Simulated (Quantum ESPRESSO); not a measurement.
# Energy-loss spectra of MgO (Periclase) at finite momentum, part 2 of 2

What would EELS show for MgO (Periclase) at finite q? The cell comes from an older database entry, whose edges can differ from later determinations, mostly by under a per cent.

Quantum ESPRESSO 7.5; DFT, PBE, plane waves with norm-conserving potentials (PseudoDojo 0.4.1), scalar-relativistic, Liouville-Lanczos linear response at finite momentum transfer.

So far, centre of weight of the strongest loss peak in the window (eV): step 4 (loss function, TDDFT) 22.8; step 5 (momentum 0.3 Å⁻¹) 22.7.

The database entry behind the starting cell differs from later determinations by our own check (about 0.1 % long), so it need not match the best structure at ambient conditions.

### 6. Loss at larger momentum

The inverse dielectric function at finite momentum is what electrons and inelastic X-rays measure.

eels.in reads:

```
&lr_input
  prefix = 'x'
  outdir = './tmp'
  restart = .false.
/
&lr_control
  calculator = 'lanczos'
  itermax = 400
  q1 = 0.21356
  q2 = 0.0
  q3 = 0.0
  approximation = 'TDDFT'
  pseudo_hermitian = .true.
/
```

spectrum.in reads:

```
&lr_input
  prefix = 'x'
  outdir = './tmp'
  eels = .true.
  itermax0 = 400
  itermax = 20000
  extrapolation = 'osc'
  epsil = 0.03675
  units = 1
  start = 0.0
  end = 40
  increment = 0.08
/
```

Command:

```sh
mpirun -n 4 turbo_eels.x -nk 4 -in eels.in
turbo_spectrum.x -in spectrum.in
```

The log of the run:

```text
[banner, memory and clock lines left out]

     IMPORTANT: XC functional enforced from input :
     Exchange-correlation= PBE
                           (   1   4   3   4   0   0   0)
     Any further DFT definition will be discarded

     G-vector sticks info

     I. Timrov, N. Vast, R. Gebauer, and S. Baroni,
     Electron energy loss and inelastic x-ray scattering cross sections
     from time-dependent density-functional perturbation theory
     Phys. Rev. B 88, 064301 (2013); ibid. 91, 139901 (2015).

     I. Timrov, N. Vast, R. Gebauer, and S. Baroni,
[...]
( -0.0000000  0.0000000  1.0000000 )
                  ( -0.0000000  1.0000000  0.0000000 )

     G cutoff =  289.5461  (  14553 G-vectors)     FFT grid: ( 36, 36, 36)
     number of k points=   588
                       cart. coord. in units 2pi/a_0
        k(    1) = (   0.0000000   0.0000000   0.0000000), wk =   0.0011574
        k(    2) = (   0.2135600   0.0000000   0.0000000), wk =   0.0000000
        k(    3) = (   0.0589256   0.0589256  -0.0589256), wk =   0.0046296
[...]
k(  543) = (  -0.6481812   0.4124790   0.1767767), wk =   0.0092593
        k(  544) = (  -0.4346212   0.4124790   0.1767767), wk =   0.0000000
        k
```

The job ended after 12 min (4 MPI ranks of Arm Neoverse N1, shared host; peak memory 0.24 GiB; 48 min of CPU time).

This step gave:

```
f-sum rule violated by                                    : 75.99 %
centre of weight of the strongest loss peak in the window : 22.69 eV
```

|q| = 0.45 Å⁻¹. The momentum lies along (1.00, 0.00, 0.00). Table of loss function −Im 1/ε(q,E), q = 0.45 Å⁻¹ by energy loss; read off at these points:

```
energy loss (eV)  loss function −Im 1/ε(q,E), q = 0.45 Å⁻¹
             0.0                                         0
             1.0                                   0.00170
             2.0                                   0.00353
             3.0                                   0.00563
             4.0                                   0.00827
             5.0                                    0.0121
             6.0                                    0.0192
             7.0                                    0.0435
             8.0                                    0.0893
             9.0                                     0.124
            10.0                                     0.159
            11.0                                     0.201
            12.0                                     0.254
            13.0                                     0.318
            14.0                                     0.389
            15.0                                     0.456
            16.0                                     0.515
            17.0                                     0.570
            18.0                                     0.636
            19.0                                     0.738
            20.0                                     0.899
            21.0                                      1.13
            22.0                                      1.38
            22.8                                      1.46
            23.0                                      1.45
            24.0                                      1.26
            25.0                                     0.986
            26.0                                     0.767
            27.0                                     0.627
            28.0                                     0.547
            29.0                                     0.508
            30.0                                     0.493
            31.0                                     0.493
            32.0                                     0.494
            33.0                                     0.485
            34.0                                     0.462
            35.0                                     0.426
            36.0                                     0.384
            37.0                                     0.344
            38.0                                     0.308
            39.0                                     0.278
            40.0                                     0.253
```

The centre of weight of the strongest loss peak goes from 22.8 to 22.7 eV, at about the same cost.

### 7. Loss at larger momentum

eels.in: that of step 6 with these lines changed.

```diff
@@ -8,3 +8,3 @@
   itermax = 400
-  q1 = 0.21356
+  q1 = 0.28475
   q2 = 0.0
```

spectrum.in is that of step 6.

The log of the run:

```text
[banner, memory and clock lines left out]

     IMPORTANT: XC functional enforced from input :
     Exchange-correlation= PBE
                           (   1   4   3   4   0   0   0)
     Any further DFT definition will be discarded

     G-vector sticks info

     I. Timrov, N. Vast, R. Gebauer, and S. Baroni,
     Electron energy loss and inelastic x-ray scattering cross sections
     from time-dependent density-functional perturbation theory
     Phys. Rev. B 88, 064301 (2013); ibid. 91, 139901 (2015).

     I. Timrov, N. Vast, R. Gebauer, and S. Baroni,
[...]
( -0.0000000  0.0000000  1.0000000 )
                  ( -0.0000000  1.0000000  0.0000000 )

     G cutoff =  289.5461  (  14553 G-vectors)     FFT grid: ( 36, 36, 36)
     number of k points=   588
                       cart. coord. in units 2pi/a_0
        k(    1) = (   0.0000000   0.0000000   0.0000000), wk =   0.0011574
        k(    2) = (   0.2847500   0.0000000   0.0000000), wk =   0.0000000
        k(    3) = (   0.0589256   0.0589256  -0.0589256), wk =   0.0046296
[...]
k(  543) = (  -0.6481812   0.4124790   0.1767767), wk =   0.0092593
        k(  544) = (  -0.3634312   0.4124790   0.1767767), wk =   0.0000000
        k
```

It took 12 min on 4 MPI ranks; peak memory 0.23 GiB.

Read-outs, printed or worked out from the files:

```
f-sum rule violated by                                    : 76.43 %
centre of weight of the strongest loss peak in the window : 22.58 eV
```

|q| = 0.60 Å⁻¹. The momentum lies along (1.00, 0.00, 0.00). Table of loss function −Im 1/ε(q,E), q = 0.60 Å⁻¹ by energy loss; read off at these points:

```
energy loss (eV)  loss function −Im 1/ε(q,E), q = 0.60 Å⁻¹
             0.0                                         0
             1.0                                   0.00162
             2.0                                   0.00335
             3.0                                   0.00532
             4.0                                   0.00776
             5.0                                    0.0111
             6.0                                    0.0168
             7.0                                    0.0321
             8.0                                    0.0796
             9.0                                     0.117
            10.0                                     0.151
            11.0                                     0.191
            12.0                                     0.244
            13.0                                     0.312
            14.0                                     0.392
            15.0                                     0.474
            16.0                                     0.543
            17.0                                     0.599
            18.0                                     0.657
            19.0                                     0.741
            20.0                                     0.870
            21.0                                      1.05
            22.0                                      1.24
            22.8                                      1.29
            23.0                                      1.29
            24.0                                      1.15
            25.0                                     0.923
            26.0                                     0.738
            27.0                                     0.617
            28.0                                     0.547
            29.0                                     0.514
            30.0                                     0.504
            31.0                                     0.507
            32.0                                     0.510
            33.0                                     0.502
            34.0                                     0.478
            35.0                                     0.441
            36.0                                     0.399
            37.0                                     0.359
            38.0                                     0.323
            39.0                                     0.292
            40.0                                     0.265
```

The centre of weight of the strongest loss peak goes from 22.8 to 22.6 eV, at about the same cost.

### 8. Loss at larger momentum

eels.in: that of step 7 with these lines changed.

```diff
@@ -8,3 +8,3 @@
   itermax = 400
-  q1 = 0.28475
+  q1 = 0.35593
   q2 = 0.0
```

spectrum.in is that of step 7.

The log of the run:

```text
[banner, memory and clock lines left out]

     IMPORTANT: XC functional enforced from input :
     Exchange-correlation= PBE
                           (   1   4   3   4   0   0   0)
     Any further DFT definition will be discarded

     G-vector sticks info

     I. Timrov, N. Vast, R. Gebauer, and S. Baroni,
     Electron energy loss and inelastic x-ray scattering cross sections
     from time-dependent density-functional perturbation theory
     Phys. Rev. B 88, 064301 (2013); ibid. 91, 139901 (2015).

     I. Timrov, N. Vast, R. Gebauer, and S. Baroni,
[...]
( -0.0000000  0.0000000  1.0000000 )
                  ( -0.0000000  1.0000000  0.0000000 )

     G cutoff =  289.5461  (  14553 G-vectors)     FFT grid: ( 36, 36, 36)
     number of k points=   588
                       cart. coord. in units 2pi/a_0
        k(    1) = (   0.0000000   0.0000000   0.0000000), wk =   0.0011574
        k(    2) = (   0.3559300   0.0000000   0.0000000), wk =   0.0000000
        k(    3) = (   0.0589256   0.0589256  -0.0589256), wk =   0.0046296
[...]
k(  543) = (  -0.6481812   0.4124790   0.1767767), wk =   0.0092593
        k(  544) = (  -0.2922512   0.4124790   0.1767767), wk =   0.0000000
        k
```

Elapsed: 12 min, on 4 MPI ranks; peak memory 0.23 GiB.

Read-outs, printed or worked out from the files:

- f-sum rule violated by: 77 %
- centre of weight of the strongest loss peak in the window: 22.28 eV

|q| = 0.75 Å⁻¹. The momentum lies along (1.00, 0.00, 0.00). Loss function −Im 1/ε(q,E), q = 0.75 Å⁻¹ against energy loss; read off at these points:

energy loss (eV), loss function −Im 1/ε(q,E), q = 0.75 Å⁻¹ and a bar from the least value:
```
      0.0       0.00 
      2.0       0.00 
      4.0       0.01 
      6.0       0.01 
      8.0       0.06 ##
     10.0       0.14 ####
     12.0       0.23 ######
     14.0       0.39 ##########
     16.0       0.57 ###############
     18.0       0.67 ##################
     20.0       0.83 ######################
     22.0       1.08 #############################
     22.8       1.12 ##############################
     24.0       1.02 ###########################
     26.0       0.70 ###################
     28.0       0.54 ###############
     30.0       0.51 ##############
     32.0       0.53 ##############
     34.0       0.50 #############
     36.0       0.42 ###########
     38.0       0.34 #########
     40.0       0.28 #######
```

The centre of weight of the strongest loss peak goes from 22.8 to 22.3 eV, at about the same cost.

### 9. What came out

```yaml
centre_of_weight_of_the_strongest_loss_peak_in_the_window: 22.8 eV
centre_of_weight_of_the_strongest_loss_peak_in_the_window: 22.7 eV
centre_of_weight_of_the_strongest_loss_peak_in_the_window: 22.7 eV
centre_of_weight_of_the_strongest_loss_peak_in_the_window: 22.6 eV
centre_of_weight_of_the_strongest_loss_peak_in_the_window: 22.3 eV
```

The centre of weight of the loss peak moves most in “loss at larger momentum” (-2 %). It changes by under 1 % in “loss at larger momentum”, “loss at larger momentum” and “loss at larger momentum”. At q = 0.15 Å⁻¹ the loss function has distinct maxima near 22.8 eV. Heights and fine structure depend on the k-mesh and the broadening typed, and on the length of the Lanczos chain. The window ends at 40 eV, and stronger loss can lie above it. Excitons are missing, and the PBE gap shifts the onset of loss.

[Machine, clock, banner and «Message from routine» lines are left out of the logs.]

[Logs are printed without paths, hosts, clocks, repeated set-up lines and the standing remarks that a program may print on its own settings, such as how far it seeks lower states.]

[Hosts, paths, dates, database ids (printed as entryN), source tags and the programs' standing remarks are cut or masked in the printed files.]
